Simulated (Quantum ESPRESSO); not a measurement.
# ZrO2 (Cubic zirconia): zone-centre phonons, part 2 of 4

Which modes does ZrO2 (Cubic zirconia) have at the zone centre?

Quantum ESPRESSO 7.5; DFT LDA, scalar-relativistic, plane waves, PseudoDojo norm-conserving pseudopotentials.

So far. Step 2 (A first look): A gap of 3.3 eV opens on this mesh, so the crystal is taken as an insulator; the start stands at -7.0 GPa. Step 4 (Ground state): The cell stands at 0.0030 GPa, close enough for phonons.

The database entry behind the starting cell differs from later determinations by our own check (about 0.5 % short), so it need not match the best structure at ambient conditions.

### 5. Zone-centre response

At q = 0 one unit cell holds all displacements; symmetry groups them into irreducible representations that are solved one by one. The response to a field gives ε∞ and the Born charges, which polar modes need.

File ph.in:

```
phonons
&inputph
   prefix = 'x'
   outdir = './tmp'
   fildyn = 'g.dyn'
   tr2_ph = 1.0d-18
   epsil = .true.
/
0.000000000000 0.000000000000 0.000000000000
```

The run is started by

```sh
$ OMP_NUM_THREADS=1 mpirun -n 4 ph.x -nk 4 -in ph.in > ph.out
```

Output:

```text
[banners, grids, parts of the stress and lines that vanish by symmetry left out]
[banner, memory and clock lines left out]
Program PHONON v.7.5

     ./tmp/x.save/

     IMPORTANT: XC functional enforced from input :
     Exchange-correlation= PW
                           (   1   4   0   0   0   0   0)
     Any further DFT definition will be discarded
     Please, verify this is what you really want

     G-vector sticks info

     Reading collected, re-writing distributed wavefunctions in ./tmp/

     Number and degeneracy of irreps per q-point
       N         xq(1)         xq(2)         xq(3)   N irreps
       1   0.000000000   0.000000000   0.000000000       3
        3   3   3

     Calculation of q =    0.0000000   0.0000000   0.0000000

     phonons

     bravais-lattice index     =            2
     lattice parameter (alat)  =       9.4946  a.u.
     unit-cell volume          =     213.9763 (a.u.)^3
     number of atoms/cell      =            3
     number of atomic types    =            2
     kinetic-energy cut-off    =      92.0000  Ry
     charge density cut-off    =     368.0000  Ry
     convergence threshold     =      1.0E-18
     beta                      =       0.7000
     number of iterations used =            4
     Exchange-correlation= PW
                           (   1   4   0   0   0   0   0)

     celldm(1)=    9.49457  celldm(2)=    0.00000  celldm(3)=    0.00000
     celldm(4)=    0.00000  celldm(5)=    0.00000  celldm(6)=    0.00000

     crystal axes: (cart. coord. in units of alat)
               a(1) = ( -0.5000  0.0000  0.5000 )
               a(2) = (  0.0000  0.5000  0.5000 )
               a(3) = ( -0.5000  0.5000  0.0000 )

     reciprocal axes: (cart. coord. in units 2 pi/alat)
               b(1) = ( -1.0000 -1.0000  1.0000 )
               b(2) = (  1.0000  1.0000  1.0000 )
               b(3) = ( -1.0000  1.0000 -1.0000 )

     Atoms inside the unit cell:

     Cartesian axes

     site n.  atom      mass           positions (alat units)
        1  Zr     91.2240   tau(    1) = (    0.00000    0.00000    0.00000  )
        2  O      15.9990   tau(    2) = (   -0.75000    0.75000    0.75000  )
        3  O      15.9990   tau(    3) = (   -0.25000    0.25000    0.25000  )

     Computing dynamical matrix for
                    q = (   0.0000000   0.0000000   0.0000000 )

     49 Sym.Ops. (with q -> -q+G )

     G cutoff =  840.3082  (  25605 G-vectors)     FFT grid: ( 45, 45, 45)
     number of k points=    29
                       cart. coord. in units 2pi/alat
        k(    1) = (   0.0000000   0.0000000   0.0000000), wk =   0.0039062
        k(    2) = (  -0.1250000   0.1250000  -0.1250000), wk =   0.0312500
        k(    3) = (  -0.2500000   0.2500000  -0.2500000), wk =   0.0312500
        [... further k-points left out ...]

     PseudoPot. # 1 for Zr read from file:
     ./pseudo/Zr.upf
     Pseudo is Norm-conserving + core correction, Zval = 12.0
     Using radial grid of 1584 points,  6 beta functions with:
                l(1) =   0
                l(2) =   0
                l(3) =   1
                l(4) =   1
                l(5) =   2
                l(6) =   2

     PseudoPot. # 2 for O  read from file:
     ./pseudo/O.upf
     Pseudo is Norm-conserving + core correction, Zval =  6.0
     Using radial grid of  926 points,  5 beta functions with:
                l(1) =   0
                l(2) =   0
                l(3) =   1
                l(4) =   1
                l(5) =   2

     Mode symmetry, O_h (m-3m)  point group:

     Electric field:
     Dielectric constant
     Born effective charges as d Force / d E

     Atomic displacements:
     There are    3 irreducible representations

     Representation     1      3 modes -  To be done

     Representation     2      3 modes -  To be done

     Representation     3      3 modes -  To be done

     Alpha used in Ewald sum =   2.8000

     Electric Fields Calculation

      iter #   1   av.it.:   7.2
      thresh= 1.000E-02 alpha_mix =  0.700 |ddv_scf|^2 =  1.237E-08

      iter #   2   av.it.:  14.2
      thresh= 1.112E-05 alpha_mix =  0.700 |ddv_scf|^2 =  5.974E-10

      iter #   3   av.it.:  14.1
      thresh= 2.444E-06 alpha_mix =  0.700 |ddv_scf|^2 =  2.580E-11

      iter #   4   av.it.:  14.2
      thresh= 5.079E-07 alpha_mix =  0.700 |ddv_scf|^2 =  4.856E-13

      iter #   5   av.it.:  14.1
      thresh= 6.969E-08 alpha_mix =  0.700 |ddv_scf|^2 =  1.446E-14

      iter #   6   av.it.:  13.8
      thresh= 1.202E-08 alpha_mix =  0.700 |ddv_scf|^2 =  1.937E-17

      iter #   7   av.it.:  14.3
      thresh= 4.402E-10 alpha_mix =  0.700 |ddv_scf|^2 =  1.038E-18

      iter #   8   av.it.:  14.6
      thresh= 1.019E-10 alpha_mix =  0.700 |ddv_scf|^2 =  3.846E-21

     End of electric fields calculation

          Dielectric constant in cartesian axis

          (       5.770393257       0.000000000       0.000000000 )
          (       0.000000000       5.770393257      -0.000000000 )
          (       0.000000000      -0.000000000       5.770393257 )

          Effective charges (d Force / dE) in cartesian axis without acoustic sum rule applied (asr)

           atom    1  Zr    Mean Z*:        5.74221
      Ex  (        5.74221       -0.00000        0.00000 )
      Ey  (       -0.00000        5.74221        0.00000 )
      Ez  (        0.00000        0.00000        5.74221 )
           atom    2  O     Mean Z*:       -2.87095
      Ex  (       -2.87095       -0.00000        0.00000 )
      Ey  (        0.00000       -2.87095        0.00000 )
      Ez  (        0.00000        0.00000       -2.87095 )
           atom    3  O     Mean Z*:       -2.87095
      Ex  (       -2.87095        0.00000       -0.00000 )
      Ey  (       -0.00000       -2.87095       -0.00000 )
      Ez  (       -0.00000       -0.00000       -2.87095 )

          Effective charges Sum: Mean:        0.00031
              0.00031       -0.00000       -0.00000
             -0.00000        0.00031        0.00000
              0.00000        0.00000        0.00031

          Effective charges (d Force / dE) in cartesian axis with asr applied:
           atom    1  Zr    Mean Z*:        5.74211
      E*x (        5.74211       -0.00000       -0.00000 )
      E*y (       -0.00000        5.74211        0.00000 )
      E*z (        0.00000        0.00000        5.74211 )
           atom    2  O     Mean Z*:       -2.87105
      E*x (       -2.87105       -0.00000        0.00000 )
      E*y (        0.00000       -2.87105        0.00000 )
      E*z (        0.00000       -0.00000       -2.87105 )
           atom    3  O     Mean Z*:       -2.87105
      E*x (       -2.87105        0.00000       -0.00000 )
      E*y (        0.00000       -2.87105       -0.00000 )
      E*z (       -0.00000       -0.00000       -2.87105 )

     Representation #   1 modes #   1   2   3

     Self-consistent Calculation

      iter #   1   av.it.:   8.2
      thresh= 1.000E-02 alpha_mix =  0.700 |ddv_scf|^2 =  7.664E-07

      iter #   2   av.it.:  14.3
      thresh= 8.754E-05 alpha_mix =  0.700 |ddv_scf|^2 =  2.536E-08

      iter #   3   av.it.:  14.2
      thresh= 1.592E-05 alpha_mix =  0.700 |ddv_scf|^2 =  4.217E-11

      iter #   4   av.it.:  14.4
      thresh= 6.494E-07 alpha_mix =  0.700 |ddv_scf|^2 =  4.135E-13

      iter #   5   av.it.:  14.1
      thresh= 6.431E-08 alpha_mix =  0.700 |ddv_scf|^2 =  3.330E-15

      iter #   6   av.it.:  14.4
      thresh= 5.771E-09 alpha_mix =  0.700 |ddv_scf|^2 =  1.408E-17

[...]
End of self-consistent calculation

     Convergence has been achieved

     Representation #   2 modes #   4   5   6

     Self-consistent Calculation

[...]
End of self-consistent calculation

     Convergence has been achieved

     Representation #   3 modes #   7   8   9

     Self-consistent Calculation

[...]
iter #   2   av.it.:  14.4
      thresh= 9.012E-05 alpha_mix =  0.700 |ddv_scf|^2 =  6.455E-08

      iter #   3   av.it.:  14.3
      thresh= 2.541E-05 alpha_mix =  0.700 |ddv_scf|^2 =  4.537E-10

      iter #   4   av.it.:  13.9
      thresh= 2.130E-06 alpha_mix =  0.700 |ddv_scf|^2 =  1.912E-12

      iter #   5   av.it.:  14.4
      thresh= 1.383E-07 alpha_mix =  0.700 |ddv_scf|^2 =  1.111E-14

      iter #   6   av.it.:  14.5
      thresh= 1.054E-08 alpha_mix =  0.700 |ddv_scf|^2 =  1.245E-16

      iter #   7   av.it.:  14.5
      thresh= 1.116E-09 alpha_mix =  0.700 |ddv_scf|^2 =  2.947E-18

      iter #   8   av.it.:  14.5
      thresh= 1.717E-10 alpha_mix =  0.700 |ddv_scf|^2 =  3.351E-20

     End of self-consistent calculation

     Convergence has been achieved

     Number of q in the star =    1
     List of q in the star:
          1   0.000000000   0.000000000   0.000000000

          Dielectric constant in cartesian axis

          (       5.770393257       0.000000000       0.000000000 )
          (       0.000000000       5.770393257      -0.000000000 )
          (       0.000000000      -0.000000000       5.770393257 )

          Effective charges (d Force / dE) in cartesian axis without acoustic sum rule applied (asr)

           atom    1  Zr    Mean Z*:        5.74221
      Ex  (        5.74221       -0.00000        0.00000 )
      Ey  (       -0.00000        5.74221        0.00000 )
      Ez  (        0.00000        0.00000        5.74221 )
           atom    2  O     Mean Z*:       -2.87095
      Ex  (       -2.87095       -0.00000        0.00000 )
      Ey  (        0.00000       -2.87095        0.00000 )
      Ez  (        0.00000        0.00000       -2.87095 )
           atom    3  O     Mean Z*:       -2.87095
      Ex  (       -2.87095        0.00000       -0.00000 )
      Ey  (       -0.00000       -2.87095       -0.00000 )
      Ez  (       -0.00000       -0.00000       -2.87095 )

          Effective charges Sum: Mean:        0.00031
              0.00031       -0.00000       -0.00000
             -0.00000        0.00031        0.00000
              0.00000        0.00000        0.00031

          Effective charges (d Force / dE) in cartesian axis with asr applied:
           atom    1  Zr    Mean Z*:        5.74211
      E*x (        5.74211       -0.00000       -0.00000 )
      E*y (       -0.00000        5.74211        0.00000 )
      E*z (        0.00000        0.00000        5.74211 )
           atom    2  O     Mean Z*:       -2.87105
      E*x (       -2.87105       -0.00000        0.00000 )
      E*y (        0.00000       -2.87105        0.00000 )
      E*z (        0.00000       -0.00000       -2.87105 )
           atom    3  O     Mean Z*:       -2.87105
      E*x (       -2.87105        0.00000       -0.00000 )
      E*y (        0.00000       -2.87105       -0.00000 )
      E*z (       -0.00000       -0.00000       -2.87105 )

     Diagonalizing the dynamical matrix

     q = (    0.000000000   0.000000000   0.000000000 )

 **************************************************************************
     freq (    1) =       0.034616 [THz] =       1.154678 [cm-1]
     freq (    2) =       0.034616 [THz] =       1.154678 [cm-1]
     freq (    3) =       0.034616 [THz] =       1.154678 [cm-1]
     freq (    4) =       7.944274 [THz] =     264.992461 [cm-1]
     freq (    5) =       7.944274 [THz] =     264.992461 [cm-1]
     freq (    6) =       7.944274 [THz] =     264.992461 [cm-1]
     freq (    7) =      17.471812 [THz] =     582.796931 [cm-1]
     freq (    8) =      17.471812 [THz] =     582.796931 [cm-1]
     freq (    9) =      17.471812 [THz] =     582.796931 [cm-1]
 **************************************************************************

     Mode symmetry, O_h (m-3m)  point group:

     freq (   1-   3) =          1.2  [cm-1]   --> T_1u G_15  G_4- I
     freq (   4-   6) =        265.0  [cm-1]   --> T_1u G_15  G_4- I
     freq (   7-   9) =        582.8  [cm-1]   --> T_2g G_25' G_5+ R
```

Wall time 4.3 min (4 MPI ranks of Intel Xeon Platinum 8375C at 2.90GHz (Ice Lake), shared host).

Numbers from this step:

| Quantity | Value |
| --- | --- |
| miss of the charge sum rule | 3.10e-4 e |
| largest acoustic frequency at the zone centre before the sum rule | 1.15 cm⁻¹ |
| highest optical zone-centre mode (no LO-TO term) | 582.8 cm⁻¹ |
| lowest optical zone-centre mode | 265.0 cm⁻¹ |
| mean high-frequency dielectric constant | 5.770 |
| largest Born charge in size (third of the trace) | 5.742 e |

Born charge (rows field, columns displacement), before the sum rule (e), principal values of the symmetric part by kind of site:

```
atom  atoms with these values    low  middle   high   mean
 Zr1                        1   5.74    5.74   5.74   5.74
  O2                        2  -2.87   -2.87  -2.87  -2.87
```

In full for Zr1:

```
5.74 0.00 0.00
0.00 5.74 0.00
0.00 0.00 5.74
```

High-frequency dielectric tensor:

```
5.77 0.00 0.00
0.00 5.77 0.00
0.00 0.00 5.77
```

The acoustic modes at Γ come out as far as 1.1 cm⁻¹ from zero, where they should vanish, a small numerical error; the Born charges miss their sum rule by 3.1e-4 e, which is good.

### 6. Modes with the sum rule

A rigid shift of the crystal must cost nothing, but grids and finite bases break this; the acoustic sum rule is imposed before the matrix is diagonalised again. With Born charges the intensities follow, and the static dielectric tensor.

File dynmat.in:

```
&input
   fildyn = 'g.dyn'
   asr = 'simple'
   fileig = 'dynmat.eig'
   lperm = .true.
/
```

The run is started by

```sh
$ dynmat.x -in dynmat.in > dynmat.out
```

Output:

```text
[banner, memory and clock lines left out]
Program DYNMAT v.7.5

     Reading Dynamical Matrix from file g.dyn
     ...Force constants read
     ...epsilon and Z* read
     A direction for q was not specified:TO-LO splitting will be absent

     Polarizability (A^3 units)
     multiply by 0.386081 for Clausius-Mossotti correction
        12.036867    0.000000    0.000000
         0.000000   12.036867   -0.000000
         0.000000   -0.000000   12.036867

     IR activities are in (D/A)^2/amu units

# mode   [cm-1]    [THz]      IR
    1     -0.00   -0.0000    0.0000
    2      0.00    0.0000    0.0000
    3      0.00    0.0000    0.0000
    4    264.98    7.9440   32.1120
    5    264.98    7.9440   32.1120
    6    264.98    7.9440   32.1120
    7    582.79   17.4716    0.0000
    8    582.79   17.4716    0.0000
    9    582.79   17.4716    0.0000

Electronic dielectric permittivity tensor (relative, adimensional)
         5.770393    0.000000    0.000000
         0.000000    5.770393   -0.000000
         0.000000   -0.000000    5.770393

 ... with zone-center polar mode contributions
        36.532708    0.000000   -0.000000
         0.000000   36.532708    0.000000
        -0.000000    0.000000   36.532708

[end of the log left out, with the tail of the file of modes that dynmat.x writes under the same name]
```

Wall time 0.67 s (1 thread).

Numbers from this step:

```yaml
mean_static_dielectric_constant: 36.53
```

Unit eigenvectors of the mass-weighted matrix after the sum rule; no LO-TO term. The modes at Γ (shares of kinetic energy by element, %):

```
mode  frequency (cm⁻¹)  symmetry  Zr %  O %
   1               0.0  acoustic    74   26
   2               0.0  acoustic    74   26
   3               0.0  acoustic    74   26
   4             265.0       T1u    26   74
   5             265.0       T1u    26   74
   6             265.0       T1u    26   74
   7             582.8       T2g     0  100
   8             582.8       T2g     0  100
   9             582.8       T2g     0  100
```

Displacements in mode 4 (265.0 cm⁻¹), the largest set to 1:
```
Zr1  0.03 -0.11 -0.35
O2  -0.07  0.32  1.00
O3  -0.07  0.32  1.00
```

Displacements in mode 9 (582.8 cm⁻¹), the largest set to 1:
```
Zr1  0.00  0.00  0.00
O2   0.00  0.00  1.00
O3   0.00  0.00 -1.00
```

Degenerate modes summed, no LO-TO term. Infrared lines, with heights relative to the strongest:

```
position (cm⁻¹)  lines merged  label  IR intensity, relative
            265             3    T1u                     100
            583             3    T2g                     0.0
```

Static dielectric tensor (ions relaxed, fixed cell):

```
36.53  0.00  0.00
 0.00 36.53  0.00
 0.00  0.00 36.53
```

The rule moves no optical mode by more than 0.1 cm⁻¹.

### 7. Modes along a direction of q (1 0 0)

A longitudinal polar mode sets up a macroscopic field that stiffens it; the term hangs on the direction from which q goes to zero.

File dynmat.in:

```
&input
   fildyn = 'g.dyn'
   asr = 'simple'
   fileig = 'dynmat.eig'
   q(1) = 1.0
   q(2) = 0.0
   q(3) = 0.0
/
```

The run is started by

```sh
$ dynmat.x -in dynmat.in > dynmat.out
```

Output:

```text
[banner, memory and clock lines left out]
Program DYNMAT v.7.5

     Reading Dynamical Matrix from file g.dyn
     ...Force constants read
     ...epsilon and Z* read

     Polarizability (A^3 units)
     multiply by 0.386081 for Clausius-Mossotti correction
        12.036867    0.000000    0.000000
         0.000000   12.036867   -0.000000
         0.000000   -0.000000   12.036867

     IR activities are in (D/A)^2/amu units

# mode   [cm-1]    [THz]      IR
    1     -0.00   -0.0000    0.0000
    2     -0.00   -0.0000    0.0000
    3      0.00    0.0000    0.0000
    4    264.98    7.9440   32.1120
    5    264.98    7.9440   32.1120
    6    582.79   17.4716    0.0000
    7    582.79   17.4716    0.0000
    8    582.79   17.4716    0.0000
    9    666.74   19.9883   32.1120

[end of the log left out, with the tail of the file of modes that dynmat.x writes under the same name]
```

It took 0.68 s on 1 thread.

Numbers from this step:

```
highest mode moved by the LO-TO term : 666.7 cm⁻¹
```

Zone-centre frequencies as printed; negative means imaginary. Modes:

```
mode  frequency (cm⁻¹)
   1                 0
   2                 0
   3                 0
   4               265
   5               265
   6             582.8
   7             582.8
   8             582.8
   9             666.7
```

The field moves one mode, from 265 to 667 cm⁻¹; the others stay.

### 8. Self-consistent run for the response, volume × 0.94

Bonds stiffen under compression, so frequencies follow the volume; the atoms are not relaxed anew.

File scf.in:

```
&control
   calculation = 'scf'
   prefix = 'x'
   outdir = './tmp'
   pseudo_dir = './pseudo'
   tprnfor = .true.
   tstress = .true.
/
&system
   ibrav = 2
   celldm(1) = 9.30074781
   nat = 3
   ntyp = 2
   ecutwfc = 92.0
   occupations = 'fixed'
   nbnd = 14
/
&electrons
   conv_thr = 1.0d-12
   mixing_beta = 0.7
   electron_maxstep = 100
/
ATOMIC_SPECIES
 Zr     91.2240  Zr.upf
 O      15.9990  O.upf
ATOMIC_POSITIONS crystal
 Zr     0.000000000   0.000000000   0.000000000
 O      0.750000000   0.750000000   0.750000000
 O      0.250000000   0.250000000   0.250000000
K_POINTS automatic
 8 8 8 0 0 0
```

The run is started by

```sh
$ OMP_NUM_THREADS=1 mpirun -n 4 pw.x -nk 4 -in scf.in > scf.out
```

Output:

```text
[banners, grids, parts of the stress and lines that vanish by symmetry left out]
[banner, memory and clock lines left out]
Program PWSCF v.7.5

[...]
kinetic-energy cutoff     =      92.0000  Ry
     charge density cutoff     =     368.0000  Ry
     scf convergence threshold =      1.0E-12
[...]
Exchange-correlation= SLA  PW   NOGX NOGC
                           (   1   4   0   0   0   0   0)
[...]
48 Sym. Ops., with inversion, found
[...]
number of k points=    29
[...]
End of self-consistent calculation
[...]
highest occupied, lowest unoccupied level (ev):    13.5803   17.0962
!    total energy              =    -167.85260032 Ry
[...]
convergence has been achieved in  15 iterations
[...]
atom    1 type  1   force =     0.00000000    0.00000000    0.00000000
     atom    2 type  2   force =     0.00000000    0.00000000   -0.00000000
     atom    3 type  2   force =     0.00000000    0.00000000    0.00000000
     Total force =     0.000000     Total SCF correction =     0.000000
[...]
total   stress  (Ry/bohr**3)                   (kbar)     P=      191.02
[...]
XML data file, charge density, pseudopotentials, collected wavefunctions
```

It took 16 s on 4 MPI ranks.

Read from the output:

```yaml
volume_per_atom: 9.935 Å³
pressure: 19.10 GPa
gap_on_the_k_mesh: 3.516 eV
```

(Continued in part 3 of 4.)

[Host names and launcher messages were left out of these logs when they were recorded.]

[Logs are printed without paths, hosts, clocks, repeated set-up lines and the standing remarks that a program may print on its own settings, such as how far it seeks lower states.]

[Hosts, paths, dates, database ids (printed as entryN), source tags and the programs' standing remarks are cut or masked in the printed files.]
